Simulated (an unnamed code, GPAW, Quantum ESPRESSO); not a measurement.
# The (100) face of bcc Li (6-atom slab): surface electronic structure, part 4 of 7

Aim: the bands that angle-resolved photoemission would see on the (100) face of bcc Li (6-atom slab), and the vacuum level.

unnamed code, Quantum ESPRESSO 7.5 and GPAW 26.7.0; DFT, PBEsol, plane-wave PAW, default files, scalar-relativistic (the session's first sound run).

So far, work function, upper face (eV): step 3 (relaxing the atoms, PBEsol) 3.06; step 4 (layer-resolved bands, DOS and potential, PBEsol) 3.01; step 6 (Quantum ESPRESSO: planar potential) 3.01.

## (7) Projected DOS and spectra

Level of this step: DFT, PBEsol, plane waves, ultrasoft GBRV pseudopotentials, scalar-relativistic (Quantum ESPRESSO).

projwfc.x splits the states by atom and shell, which the spectra need, since each shell has its own cross section.

File projwfc.in:

```
&projwfc
  prefix = 'pes'
  outdir = './tmp'
  filpdos = 'pes'
  ngauss = 0
  degauss = 0.01102
  DeltaE = 0.05
  Emin = -31.14
  Emax = 10.86
/
```

On the command line:

```sh
OMP_NUM_THREADS=1 mpirun -n 8 projwfc.x -in projwfc.in > projwfc.out
```

Output:

```text
[banner, memory and clock lines left out]
Program PROJWFC v.7.5 starts

          URL

     ./tmp/pes.save/

     IMPORTANT: XC functional enforced from input :
     Exchange-correlation= PBESOL
                           (   1   4  10   8   0   0   0)
     Any further DFT definition will be discarded
     Please, verify this is what you really want

     negative rho (up, down):  5.410E-06 0.000E+00

     Gaussian broadening (read from input): ngauss,degauss=   0    0.011020

     Calling projwave ....
     one sub-group per band group will be used

     linear algebra parallelized on   4 procs

  Problem Sizes
  natomwfc =           30
  nx       =           15
  nbnd     =           19
  nkstot   =           21
  npwx     =         1036
  nkb      =           54

     Atomic states used for projection
     (read from pseudopotential files):

     state #   1: atom   1 (Li ), wfc  1 (l=0 m= 1)
     state #   2: atom   1 (Li ), wfc  2 (l=0 m= 1)
     state #   3: atom   1 (Li ), wfc  3 (l=1 m= 1)
     state #   4: atom   1 (Li ), wfc  3 (l=1 m= 2)
     state #   5: atom   1 (Li ), wfc  3 (l=1 m= 3)
     state #   6: atom   2 (Li ), wfc  1 (l=0 m= 1)
     state #   7: atom   2 (Li ), wfc  2 (l=0 m= 1)
     state #   8: atom   2 (Li ), wfc  3 (l=1 m= 1)
     state #   9: atom   2 (Li ), wfc  3 (l=1 m= 2)
     state #  10: atom   2 (Li ), wfc  3 (l=1 m= 3)
     state #  11: atom   3 (Li ), wfc  1 (l=0 m= 1)
     state #  12: atom   3 (Li ), wfc  2 (l=0 m= 1)
     state #  13: atom   3 (Li ), wfc  3 (l=1 m= 1)
     state #  14: atom   3 (Li ), wfc  3 (l=1 m= 2)
     state #  15: atom   3 (Li ), wfc  3 (l=1 m= 3)
     state #  16: atom   4 (Li ), wfc  1 (l=0 m= 1)
[...]
state #  23: atom   5 (Li ), wfc  3 (l=1 m= 1)
     state #  24: atom   5 (Li ), wfc  3 (l=1 m= 2)
     state #  25: atom   5 (Li ), wfc  3 (l=1 m= 3)
     state #  26: atom   6 (Li ), wfc  1 (l=0 m= 1)
     state #  27: atom   6 (Li ), wfc  2 (l=0 m= 1)
     state #  28: atom   6 (Li ), wfc  3 (l=1 m= 1)
     state #  29: atom   6 (Li ), wfc  3 (l=1 m= 2)
     state #  30: atom   6 (Li ), wfc  3 (l=1 m= 3)

 k =   0.0000000000  0.0000000000  0.0000000000
==== e(   1) =   -47.97271 eV ====
     psi = 0.487*[#   1]+0.487*[#  26]+0.007*[#   8]+0.007*[#  23]+0.004*[#   7]
          +0.004*[#  22]
    |psi|^2 = 1.000
==== e(   2) =   -47.97270 eV ====
     psi = 0.487*[#   1]+0.487*[#  26]+0.007*[#   8]+0.007*[#  23]+0.004*[#   7]
          +0.004*[#  22]
    |psi|^2 = 1.000
==== e(   3) =   -47.22747 eV ====
     psi = 0.351*[#  11]+0.351*[#  16]+0.128*[#   6]+0.128*[#  21]+0.007*[#   8]
          +0.007*[#  23]+0.004*[#  12]+0.004*[#  17]+0.003*[#   3]+0.003*[#  28]
          +0.003*[#   7]+0.003*[#  22]+0.003*[#   2]+0.003*[#  27]+0.001*[#  13]
          +0.001*[#  18]
    |psi|^2 = 1.000
==== e(   4) =   -47.21946 eV ====
     psi = 0.318*[#   6]+0.318*[#  21]+0.159*[#  11]+0.159*[#  16]+0.016*[#  13]
          +0.016*[#  18]+0.004*[#   3]+0.004*[#  28]+0.003*[#   2]+0.003*[#  27]

    |psi|^2 = 1.000
==== e(   5) =   -47.20982 eV ====
     psi = 0.356*[#   6]+0.356*[#  21]+0.127*[#  11]+0.127*[#  16]+0.006*[#  13]
          +0.006*[#  18]+0.003*[#   8]+0.003*[#  23]+0.002*[#   7]+0.002*[#  22]
          +0.002*[#   3]+0.002*[#  12]+0.002*[#  17]+0.002*[#  28]+0.002*[#   2]
          +0.002*[#  27]
    |psi|^2 = 1.000
==== e(   6) =   -47.20450 eV ====
     psi = 0.326*[#  11]+0.326*[#  16]+0.162*[#   6]+0.162*[#  21]+0.007*[#  12]
          +0.007*[#  17]+0.002*[#   7]+0.002*[#  22]+0.002*[#   8]+0.002*[#  23]

    |psi|^2 = 1.000
==== e(   7) =    -4.49125 eV ====
     psi = 0.215*[#  12]+0.215*[#  17]+0.154*[#   7]+0.154*[#  22]+0.074*[#   2]
          +0.074*[#  27]+0.023*[#   3]+0.023*[#  28]+0.014*[#   8]+0.014*[#  23]
          +0.010*[#  11]+0.010*[#  16]+0.006*[#   6]+0.006*[#  21]+0.002*[#  13]
          +0.002*[#  18]+0.001*[#   1]+0.001*[#  26]
    |psi|^2 = 1.000
==== e(   8) =    -3.92916 eV ====
     psi = 0.150*[#   2]+0.150*[#  27]+0.145*[#   7]+0.145*[#  22]+0.128*[#  13]
          +0.128*[#  18]+0.026*[#  12]+0.026*[#  17]+0.019*[#   8]+0.019*[#  23]
          +0.017*[#   3]+0.017*[#  28]+0.009*[#   6]+0.009*[#  21]+0.004*[#   1]
          +0.004*[#  26]+0.002*[#  11]+0.002*[#  16]
    |psi|^2 = 0.999
==== e(   9) =    -3.01940 eV ====
     psi = 0.200*[#   8]+0.200*[#  23]+0.155*[#   2]+0.155*[#  27]+0.076*[#  13]
          +0.076*[#  18]+0.034*[#  12]+0.034*[#  17]+0.021*[#   7]+0.021*[#  22]
          +0.005*[#  11]+0.005*[#  16]+0.005*[#   1]+0.005*[#  26]+0.003*[#   3]
          +0.003*[#  28]
    |psi|^2 = 0.999
==== e(  10) =    -1.88551 eV ====
     psi = 0.169*[#   8]+0.169*[#  23]+0.128*[#   3]+0.128*[#  28]+0.112*[#   2]
          +0.112*[#  27]+0.064*[#  13]+0.064*[#  18]+0.017*[#  12]+0.017*[#  17]
          +0.004*[#   7]+0.004*[#  22]+0.002*[#  11]+0.002*[#  16]+0.002*[#   6]
          +0.002*[#  21]+0.002*[#   1]+0.002*[#  26]
    |psi|^2 = 0.998
==== e(  11) =    -0.78776 eV ====
     psi = 0.326*[#   3]+0.326*[#  28]+0.103*[#  13]+0.103*[#  18]+0.049*[#   2]
          +0.049*[#  27]+0.010*[#  12]+0.010*[#  17]+0.006*[#   7]+0.006*[#  22]
          +0.002*[#   6]+0.002*[#  21]
    |psi|^2 = 0.992
==== e(  12) =     0.39803 eV ====
     psi = 0.296*[#   3]+0.296*[#  28]+0.130*[#   8]+0.130*[#  23]+0.039*[#  13]
          +0.039*[#  18]+0.014*[#  12]+0.014*[#  17]+0.004*[#   2]+0.004*[#  27]

    |psi|^2 = 0.966
==== e(  13) =     1.46770 eV ====
     psi = 0.081*[#  13]+0.081*[#  18]+0.032*[#   8]+0.032*[#  23]+0.028*[#   3]
[...]
|psi|^2 = 0.310
==== e(  14) =     2.44522 eV ====
     psi = 0.131*[#  13]+0.131*[#  18]+0.068*[#   8]+0.068*[#  23]+0.065*[#   3]
          +0.065*[#  28]+0.005*[#   7]+0.005*[#  22]
    |psi|^2 = 0.538
==== e(  15) =     2.49482 eV ====
     psi = 0.009*[#   2]+0.009*[#  27]+0.009*[#   8]+0.009*[#  23]+0.005*[#   7]
[...]
|psi|^2 = 0.056
==== e(  16) =     4.25485 eV ====
     psi = 0.037*[#  13]+0.037*[#  18]+0.027*[#   8]+0.027*[#  23]+0.004*[#   2]
[...]
|psi|^2 = 0.147
[...]
+0.029*[#  29]+0.029*[#  30]
[...]
+0.029*[#  29]+0.029*[#  30]
[...]
+0.026*[#  19]+0.026*[#  20]
[...]
k =   0.0000000000  0.1000000000  0.0000000000
[...]
+0.003*[#  22]
[...]
+0.003*[#  22]
[...]
+0.001*[#  27]
[...]
+0.001*[#  10]+0.001*[#  24]+0.001*[#  25]
[...]
+0.002*[#  26]
[...]
+0.002*[#   8]+0.002*[#  23]
[...]
+0.002*[#  30]
[...]
+0.029*[#  29]+0.029*[#  30]
[...]
k =   0.0000000000  0.2000000000  0.0000000000
[...]
+0.001*[#   9]+0.001*[#  10]+0.001*[#  24]+0.001*[#  25]
[...]
+0.001*[#   9]+0.001*[#  10]+0.001*[#  24]+0.001*[#  25]
[...]
+0.002*[#  24]+0.002*[#  25]+0.001*[#   2]+0.001*[#  27]
[...]
+0.002*[#  12]+0.002*[#  17]+0.002*[#   3]+0.002*[#  28]
[...]
+0.006*[#  17]+0.002*[#   7]+0.002*[#  22]
[...]
+0.004*[#  16]+0.002*[#   3]+0.002*[#  28]
[...]
+0.004*[#  19]+0.004*[#  20]+0.001*[#   6]+0.001*[#  21]
[...]
+0.001*[#  29]+0.001*[#  30]
[...]
+0.005*[#   8]+0.005*[#  23]+0.002*[#  13]+0.002*[#  18]
[...]
+0.003*[#  12]+0.003*[#  17]+0.003*[#  13]+0.003*[#  18]
[...]
+0.001*[#  19]+0.001*[#  20]
[...]
+0.008*[#  19]+0.008*[#  20]+0.005*[#  12]+0.005*[#  17]
[...]
+0.002*[#  13]+0.002*[#  18]+0.001*[#   3]+0.001*[#  28]
[...]
+0.002*[#  15]+0.002*[#  19]+0.002*[#  20]
[...]
k =   0.0000000000  0.3000000000  0.0000000000
[...]
+0.001*[#  29]+0.001*[#  30]
[...]
+0.001*[#  29]+0.001*[#  30]
[...]
+0.001*[#  28]
[...]
+0.001*[#  30]
[...]
+0.001*[#  30]+0.001*[#   3]+0.001*[#  28]
[...]
+0.001*[#  19]+0.001*[#  20]
[...]
+0.003*[#  16]
[...]
+0.006*[#  24]+0.006*[#  25]+0.003*[#   7]+0.003*[#  22]
[...]
+0.003*[#  13]+0.003*[#  18]+0.001*[#   2]+0.001*[#  27]
[...]
+0.006*[#  19]+0.006*[#  20]
[...]
+0.003*[#   9]+0.003*[#  10]+0.003*[#  24]+0.003*[#  25]
[...]
+0.007*[#   4]+0.007*[#   5]+0.007*[#  29]+0.007*[#  30]
[...]
+0.001*[#  27]+0.001*[#  29]+0.001*[#  30]
[...]
+0.001*[#  26]
[...]
k =   0.0000000000  0.4000000000  0.0000000000
[...]
+0.003*[#  25]
[...]
+0.003*[#  24]+0.003*[#  25]+0.001*[#   8]+0.001*[#  23]
[...]
+0.002*[#   7]+0.002*[#  22]
[...]
+0.005*[#  21]+0.001*[#   1]+0.001*[#  26]
[...]
+0.003*[#  18]+0.002*[#   6]+0.002*[#  21]
[...]
+0.002*[#  12]+0.002*[#  17]
[...]
+0.004*[#   8]+0.004*[#  23]
[...]
+0.006*[#  15]+0.006*[#  19]+0.006*[#  20]
[...]
k =   0.0000000000 -0.5000000000  0.0000000000
[...]
+0.003*[#  25]+0.001*[#   2]+0.001*[#  27]
[...]
k =   0.1000000000  0.1000000000  0.0000000000
[...]
k =   0.1000000000  0.2000000000  0.0000000000
[...]
k =   0.1000000000  0.3000000000  0.0000000000
[...]
k =   0.1000000000  0.4000000000  0.0000000000
[...]
k =   0.1000000000 -0.5000000000  0.0000000000
[...]
k =   0.2000000000  0.2000000000  0.0000000000
[...]
k =   0.2000000000  0.3000000000  0.0000000000
[...]
k =   0.2000000000  0.4000000000  0.0000000000
[...]
k =   0.2000000000 -0.5000000000  0.0000000000
[...]
+0.002*[#  25]+0.002*[#   2]+0.002*[#  27]
[...]
+0.002*[#  21]
[...]
+0.002*[#  21]
[...]
+0.001*[#  26]
[...]
+0.001*[#  26]
[...]
k =   0.3000000000  0.3000000000  0.0000000000
[...]
+0.001*[#  29]+0.001*[#  30]
[...]
+0.002*[#  24]+0.002*[#  25]+0.001*[#   8]+0.001*[#  23]
[...]
+0.001*[#  28]
[...]
+0.003*[#  22]+0.001*[#  12]+0.001*[#  17]
[...]
+0.004*[#  17]+0.002*[#   7]+0.002*[#  22]
[...]
+0.005*[#  21]+0.001*[#   1]+0.001*[#  26]
[...]
+0.002*[#  16]
[...]
+0.007*[#  12]+0.007*[#  17]+0.002*[#   7]+0.002*[#  22]
[...]
+0.029*[#  29]+0.029*[#  30]
[...]
+0.009*[#  15]+0.009*[#  19]+0.009*[#  20]
[...]
+0.025*[#  19]+0.025*[#  20]
[...]
+0.012*[#  29]+0.012*[#  30]
[...]
+0.019*[#  24]+0.019*[#  25]
[...]
+0.010*[#  29]+0.010*[#  30]+0.006*[#  13]+0.006*[#  18]
[...]
+0.001*[#  14]+0.001*[#  15]+0.001*[#  19]+0.001*[#  20]
[...]
+0.036*[#  24]+0.036*[#  25]
[...]
+0.001*[#   4]+0.001*[#   5]+0.001*[#  29]+0.001*[#  30]
[...]
k =   0.3000000000  0.4000000000  0.0000000000
[...]
+0.001*[#  10]+0.001*[#  24]+0.001*[#  25]
[...]
+0.001*[#  10]+0.001*[#  24]+0.001*[#  25]
[...]
+0.002*[#  24]+0.002*[#  25]+0.002*[#  12]+0.002*[#  17]
[...]
|psi|^2 = 1.000
==== e(   5) =   -47.21185 eV ====
     psi = 0.403*[#   6]+0.403*[#  21]+0.091*[#  11]+0.091*[#  16]+0.003*[#   7]
          +0.003*[#  22]
    |psi|^2 = 1.000
==== e(   6) =   -47.21184 eV ====
     psi = 0.293*[#   6]+0.293*[#  21]+0.199*[#  11]+0.199*[#  16]+0.002*[#   7]
[...]
+0.001*[#  19]+0.001*[#  20]
    |psi|^2 = 1.000
==== e(   7) =    -2.20395 eV ====
     psi = 0.102*[#  14]+0.102*[#  15]+0.102*[#  19]+0.102*[#  20]+0.069*[#   9]
[...]
+0.003*[#  21]
    |psi|^2 = 0.998
==== e(   8) =    -1.61860 eV ====
     psi = 0.093*[#   9]+0.093*[#  10]+0.093*[#  24]+0.093*[#  25]+0.066*[#   4]
[...]
+0.003*[#  21]+0.002*[#   1]+0.002*[#  26]
    |psi|^2 = 0.998
==== e(   9) =    -0.69555 eV ====
     psi = 0.095*[#   8]+0.095*[#  23]+0.089*[#   4]+0.089*[#   5]+0.089*[#  29]
[...]
+0.045*[#  19]+0.045*[#  20]+0.036*[#   2]+0.036*[#  27]+0.016*[#   9]
          +0.016*[#  10]+0.016*[#  24]+0.016*[#  25]+0.012*[#  12]+0.012*[#  17]
          +0.004*[#   7]+0.004*[#  22]+0.001*[#   1]+0.001*[#  26]
    |psi|^2 = 0.998
==== e(  10) =    -0.51971 eV ====
     psi = 0.125*[#  14]+0.125*[#  15]+0.125*[#  19]+0.125*[#  20]+0.081*[#   9]
          +0.081*[#  10]+0.081*[#  24]+0.081*[#  25]+0.027*[#   4]+0.027*[#   5]
          +0.027*[#  29]+0.027*[#  30]+0.012*[#  12]+0.012*[#  17]+0.010*[#   7]
          +0.010*[#  22]+0.004*[#   3]+0.004*[#  28]+0.003*[#   8]+0.003*[#  23]
          +0.003*[#   2]+0.003*[#  27]
    |psi|^2 = 0.998
==== e(  11) =     0.09054 eV ====
     psi = 0.109*[#   9]+0.109*[#  10]+0.109*[#  24]+0.109*[#  25]+0.087*[#   4]
          +0.087*[#   5]+0.087*[#  29]+0.087*[#  30]+0.026*[#  13]+0.026*[#  18]
          +0.021*[#  14]+0.021*[#  15]+0.021*[#  19]+0.021*[#  20]+0.015*[#   3]
          +0.015*[#  28]+0.012*[#   7]+0.012*[#  22]+0.004*[#   2]+0.004*[#  27]
          +0.004*[#   8]+0.004*[#  23]+0.002*[#  12]+0.002*[#  17]
    |psi|^2 = 0.996
==== e(  12) =     0.29571 eV ====
     psi = 0.123*[#   8]+0.123*[#  23]+0.092*[#   4]+0.092*[#   5]+0.092*[#  29]
          +0.092*[#  30]+
```

Numbers from this step:

```yaml
share_of_occupied_states_in_no_projected_shell: 0.002 of the occupied states in the window
dos_at_the_fermi_level: 2.843 states/eV/cell
```

DOS against E, zero at the Fermi level; read off at these points; values in states/eV/cell:

```tsv
E (eV)	total	Li 2p	Li 2s
-5.17	0	0	0
-4.97	0	0	0
-4.67	0	0	0
-4.47	0	0	0
-4.27	0	0	0
-3.97	0	0	0
-3.77	4.0e-5	0	3.7e-5
-3.57	0.0135	0.00153	0.0120
-3.27	0.535	0.104	0.431
-3.07	0.623	0.199	0.423
-2.87	0.932	0.376	0.556
-2.57	1.37	0.687	0.678
-2.37	1.59	0.876	0.709
-2.17	1.07	0.659	0.409
-1.87	2.03	1.34	0.687
-1.67	2.06	1.42	0.649
-1.47	1.95	1.38	0.567
-1.17	2.06	1.57	0.481
-0.97	2.9	2.27	0.625
-0.77	1.65	1.30	0.339
-0.57	2.71	2.20	0.504
-0.37	3.37	2.79	0.56
-0.27	2.87	2.40	0.467
-0.07	2.46	2.11	0.348
0.03	2.99	2.60	0.383
0.13	3.44	3.06	0.373
0.43	4.63	4.24	0.375
0.63	3.48	3.26	0.215
0.83	3.2	3.00	0.187
1.13	2.87	2.73	0.132
1.23	3.06	2.92	0.129
1.33	3	2.89	0.0991
1.53	1.94	1.86	0.0538
1.83	1.50	1.44	0.0382
2.03	1.50	1.39	0.0801
2.23	3.21	2.13	0.996
2.43	5.1	3.50	1.43
2.53	4.64	3.40	1.03
2.73	3.90	2.96	0.419
2.93	3.60	2.67	0.378
3.23	1.69	1.39	0.188
3.43	1.94	1.17	0.483
```

This run's widths, added to any smearing of the DOS itself: Gaussian 0.15 eV, Lorentzian 0.2 eV plus 0.03 an eV of depth. The intensity by binding energy, zero at the Fermi level; values in % of the maximum within 13 eV:

```tsv
binding energy (eV)	21.2 eV	100 eV	1486.7 eV	2984.3 eV	9251.7 eV
-1.43	1.71	1.58	1.52	1.52	1.52
-1.13	2.29	2.10	2.01	2.01	2.01
-0.93	2.90	2.63	2.51	2.51	2.50
-0.63	4.53	4.04	3.82	3.81	3.81
-0.33	9.12	7.90	7.35	7.33	7.32
-0.13	22.1	18.5	16.9	16.9	16.8
-0.03	39.1	32.4	29.4	29.3	29.2
0.17	76.9	64.4	58.5	58.3	58.2
0.37	98.0	83.9	76.9	76.7	76.6
0.67	88.5	78.7	73.9	73.7	73.6
0.97	96.2	87.7	84.5	84.4	84.3
1.17	91.2	85.5	82.7	82.6	82.6
1.47	91.5	90.1	88.5	88.5	88.4
1.77	99.0	99.6	99.8	99.8	99.8
1.97	86.0	87.8	88.8	88.8	88.8
2.27	82.1	86.2	89.1	89.2	89.2
2.57	84.7	91.4	95.6	95.8	95.9
2.77	73.1	80.0	84.8	85.0	85.1
3.07	56.8	62.6	68.2	68.4	68.5
3.37	32.6	36.3	39.9	40.0	40.1
3.57	15.3	17.0	18.5	18.5	18.6
3.87	6.06	6.56	7.03	7.04	7.05
4.07	4.12	4.42	4.70	4.71	4.71
4.37	2.70	2.87	3.02	3.03	3.03
4.67	1.96	2.06	2.16	2.16	2.16
4.87	1.63	1.71	1.79	1.79	1.79
5.17	1.28	1.34	1.39	1.40	1.40
```

Maxima picked by a test of local sharpness, so broad peaks and shoulders can be missing; peaks within 0.45 eV of a curve's cut are left out. Valence peaks, by row:

```tsv
photon energy (eV)	binding energy (eV)	height (% of the maximum within 13 eV)	main shell	its share (%)
21.2	2.449	88.24	Li 2s	85.91
21.2	1.749	99.49	Li 2s	77.97
21.2	1.049	97.32	Li 2s	68.81
21.2	0.4492	100	Li 2s	61.9
100	2.449	94.23	Li 2s	97.03
100	1.749	100	Li 2s	95.05
100	1.049	89.4	Li 2s	92.28
100	0.4492	86.31	Li 2s	89.88
1487	2.449	98.12	Li 2s	99.86
1487	1.749	100	Li 2s	99.76
1487	1.049	86.32	Li 2s	99.61
1487	0.4492	79.46	Li 2s	99.47
2984	2.449	98.26	Li 2s	99.94
2984	1.749	100	Li 2s	99.9
2984	1.049	86.22	Li 2s	99.84
2984	0.4492	79.23	Li 2s	99.79
9252	2.449	98.34	Li 2s	99.99
9252	1.749	100	Li 2s	99.97
9252	1.049	86.17	Li 2s	99.96
9252	0.4492	79.1	Li 2s	99.94
```

Spectra as before, but with a recipe of its own (widths, and in some runs the light), which changes peak heights and what is resolved: Gaussian 0.15 eV, Lorentzian 0.2 eV plus 0.03 times the binding energy, linear light, analyser at 0°, emission 0° from the normal, Fermi edge at 20 K; some photon energies differ too.

[end of part 4 of 7]

[Logs are printed without paths, hosts, clocks, repeated set-up lines and the standing remarks that a program may print on its own settings, such as how far it seeks lower states.]

[Hosts, paths, dates, database ids (printed as entryN), source tags and the programs' standing remarks are cut or masked in the printed files.]

[Maps of the electrostatic potential energy from the unnamed code leave out the sawtooth potential of an applied field or a dipole correction, so their vacuum need not be flat; work functions include it.]
